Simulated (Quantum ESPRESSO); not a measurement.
# Simulated XPS, UPS and emission spectra of Tl, part 2 of 2

What would valence photoemission of Tl look like, and what sets its shape?

Quantum ESPRESSO 7.5; DFT, PBE, plane waves, ultrasoft GBRV pseudopotentials, scalar-relativistic (the session's first sound run).

So far. Step 13 (With PBEsol: bands): Of the bands kept, 5 cross the Fermi level on this path. Step 14 (A coarser DOS mesh: self-consistent run): The run ends at a pressure of -0.37 GPa.

## 15. A coarser DOS mesh: levels for the DOS

Contents of nscf.in:

```
&control
  calculation = 'nscf'
  prefix = 'pes'
  outdir = './tmp'
  pseudo_dir = './pp'
  verbosity = 'high'
/
&system
  ibrav = 0
  nat = 4
  ntyp = 1
  ecutwfc = 40.0
  ecutrho = 200.0
  occupations = 'smearing'
  nbnd = 38
  smearing = 'fd'
  degauss = 0.00367
/
&electrons
  conv_thr = 2.4e-08
  mixing_beta = 0.5
  electron_maxstep = 120
  diago_full_acc = .true.
/
ATOMIC_SPECIES
Tl 204.3800 tl_pbe_v1.2.uspp.F.UPF
CELL_PARAMETERS angstrom
 3.508637578 0.000000000 0.000000000
 -1.754318789 3.038569275 0.000000000
 0.000000000 0.000000000 11.265604630
ATOMIC_POSITIONS crystal
Tl 0.666666667 0.333333333 0.750000000
Tl 0.000000000 0.000000000 0.500000000
Tl 0.333333333 0.666666667 0.250000000
Tl 0.000000000 0.000000000 0.000000000
K_POINTS automatic
6 6 2 0 0 0
```

Started as:

```
> OMP_NUM_THREADS=1 mpirun -n 4 pw.x -nk 4 -in nscf.in > nscf.out
```

Wall time 10 s (4 MPI ranks of Arm Neoverse V2, shared host); 40 s of CPU time.

Numbers from this step:

```yaml
fermi_energy: 10.06 eV
```

## 16. Projected DOS and spectra

Contents of projwfc.in:

```
&projwfc
  prefix = 'pes'
  outdir = './tmp'
  filpdos = 'pes'
  ngauss = 0
  degauss = 0.00735
  DeltaE = 0.05
  Emin = -17.94
  Emax = 22.06
/
```

Started as:

```
> OMP_NUM_THREADS=1 mpirun -n 4 projwfc.x -nk 4 -in projwfc.in > projwfc.out
```

Wall time 0.89 s (4 MPI ranks).

Numbers from this step:

* share of occupied states in no projected shell: 0.001 of the occupied states in the window
* DOS at the Fermi level: 3.625 states/eV/cell

This run's widths, added to any smearing of the DOS itself: Gaussian 0.1 eV, Lorentzian 0.2 eV plus 0.08 an eV of depth. Intensity against binding energy, zero at the Fermi level; values in % of the maximum within 13 eV:

```tsv
binding energy (eV)	21.2 eV	150 eV	900 eV	1486.7 eV	5950 eV
-1	2.88	0.281	0.262	0.262	0.298
0	58.8	1.17	0.830	0.843	1.46
1	91.0	1.53	1.08	1.10	1.90
2	27.3	0.778	0.633	0.640	0.896
3	8.52	0.747	0.656	0.656	0.836
4	33.2	2.30	1.70	1.69	2.92
5	43.9	2.69	2.05	2.05	3.35
6	42.2	2.67	2.17	2.17	3.17
7	26.7	2.62	2.34	2.34	2.90
8	27.3	3.79	3.51	3.51	4.06
9	14.5	6.36	6.20	6.20	6.52
10	4.40	16.5	16.4	16.4	16.5
11	-	76.4	76.4	76.4	76.4
12	-	56.7	56.7	56.7	56.7
```

Maxima picked by a test of local sharpness, so broad peaks and shoulders can be missing; peaks within 0.45 eV of a curve's cut are left out. Valence peaks, by row:

```tsv
photon energy (eV)	binding energy (eV)	height (% of the maximum within 13 eV)	main shell	its share (%)
21.2	7.805	29.82	Tl 6p	70.2
21.2	6.155	43.64	Tl 6p	62.63
21.2	5.155	45.63	Tl 6s	50.11
21.2	4.255	39.94	Tl 6s	67.54
21.2	1.205	100	Tl 6p	96.11
21.2	0.4551	88.31	Tl 6p	93.44
21.2	0.1551	78.47	Tl 6p	92.33
150	11.41	100	Tl 5d	99.88
900	11.41	100	Tl 5d	99.93
1487	11.41	100	Tl 5d	99.93
5950	11.41	100	Tl 5d	99.84
```

Spectra as before, but with a recipe of its own (widths, and in some runs the light), which changes peak heights and what is resolved: Gaussian 0.1 eV, Lorentzian 0.2 eV plus 0.08 times the binding energy, linear light, analyser at 54.7°, Fermi edge at 300 K; some photon energies differ too.

Side by side:

```tsv
quantity	this run	base run	difference
DOS at the Fermi level (states/eV/cell)	3.6248	2.3993	1.23
```

## 17. Another try: self-consistent run

In this try the input is made faulty on purpose, to show what that does.

This step: DFT, PBE, plane waves, ultrasoft GBRV pseudopotentials, scalar-relativistic; changed: degaus = 40 (Quantum ESPRESSO 7.5).

Contents of scf.in:

```
&control
  calculation = 'scf'
  prefix = 'pes'
  outdir = './tmp'
  pseudo_dir = './pp'
  tprnfor = .true.
  tstress = .true.
/
&system
  ibrav = 0
  nat = 4
  ntyp = 1
  ecutwfc = 40.0
  ecutrho = 200.0
  occupations = 'smearing'
  nbnd = 38
  smearing = 'fd'
  degauss = 0.00367
  degaus = 40
/
&electrons
  conv_thr = 2.4e-08
  mixing_beta = 0.5
  electron_maxstep = 60
/
ATOMIC_SPECIES
Tl 204.3800 tl_pbe_v1.2.uspp.F.UPF
CELL_PARAMETERS angstrom
 3.508637578 0.000000000 0.000000000
 -1.754318789 3.038569275 0.000000000
 0.000000000 0.000000000 11.265604630
ATOMIC_POSITIONS crystal
Tl 0.666666667 0.333333333 0.750000000
Tl 0.000000000 0.000000000 0.500000000
Tl 0.333333333 0.666666667 0.250000000
Tl 0.000000000 0.000000000 0.000000000
K_POINTS automatic
12 12 4 0 0 0
```

Started as:

```
> OMP_NUM_THREADS=1 mpirun -n 4 pw.x -nk 4 -in scf.in > scf.out
```

Elapsed: 0.48 s, on 4 MPI ranks.

The program refused the input before any cycle.

The program's message: “Error in routine  read_namelists (1): bad line in namelist &system: "  degaus = 40" (error could be in the previous line)”

A key was misspelt on purpose.

## 18. Another try: self-consistent run

This step: DFT, PBE, plane waves, ultrasoft GBRV pseudopotentials, scalar-relativistic; changed: electron_maxstep = 3 (Quantum ESPRESSO 7.5).

Edit scf.in of step 17 so:

```diff
@@ -18,3 +18,2 @@
   degauss = 0.00367
-  degaus = 40
 /
@@ -23,3 +22,3 @@
   mixing_beta = 0.5
-  electron_maxstep = 60
+  electron_maxstep = 3
 /
```

Wall time 16 s (4 MPI ranks).

The fault put into the input: too few SCF iterations (electron_maxstep = 3).

## 19. Summary of results

```
least gap on the mesh and the path                           : under 0.05 eV or none
strongest listed peak within 13 eV of the zero, at 1486.7 eV : 11.4 eV binding, mostly Tl 5d
strongest listed peak within 13 eV of the zero, at 21.2 eV   : 0.4 eV binding, mostly Tl 6p
Tl 5d centre of the filled part                              : -11.34 eV (10.0 states an atom)
PBE                                                          : no clear gap, highest Al Kα peak within 13 eV at 11.4 eV (Tl 5d)
spin–orbit                                                   : no clear gap, highest Al Kα peak within 13 eV at 10.3 eV (Tl 5d)
PBEsol                                                       : no clear gap, highest Al Kα peak within 13 eV at 11.3 eV (Tl 5d)
coarse-dos                                                   : no clear gap, highest Al Kα peak within 13 eV at 11.4 eV (Tl 5d)
```

**Reading.** Tl is without a gap at the base level, and its valence spectrum changes with photon energy as the shells' cross sections do. At 21.2 eV the valence spectrum has its highest listed peaks within 9.75 eV at 0.4 eV (Tl 6p), 4.3 eV (Tl 6s) and 5.4 eV (Tl 6p). At 1486.7 eV the valence spectrum has its highest listed peak within 11.7 eV at 11.4 eV (Tl 5d). The shell named is the one with most of the intensity, cross sections included, not always the one with most states there. At 21.2 eV the area is led by Tl 6p (75 %), at 8047.8 eV by Tl 5d (91 %), a shell that the model's window at 21.2 eV leaves out. Kohn–Sham levels aren't quasiparticle energies, so peak positions are approximate. Semilocal functionals underbind filled localised shells, so the Tl 5d peak should lie deeper in a measurement, and spin–orbit coupling splits d and f lines of heavy atoms. Each run has its own recipe for the spectra (widths, photon energies, in some runs the light), so peak heights and places can differ between runs for that reason too. The structure comes from a computed Materials Project entry, not from a measurement.

[Logs are printed without paths, hosts, clocks, repeated set-up lines and the standing remarks that a program may print on its own settings, such as how far it seeks lower states.]

[Hosts, paths, dates, database ids (printed as entryN), source tags and the programs' standing remarks are cut or masked in the printed files.]

[Maps of the electrostatic potential energy from the unnamed code leave out the sawtooth potential of an applied field or a dipole correction, so their vacuum need not be flat; work functions include it.]

[Peak lists hold at most the 14 tallest peaks of each spectrum; further lines can be left out.]
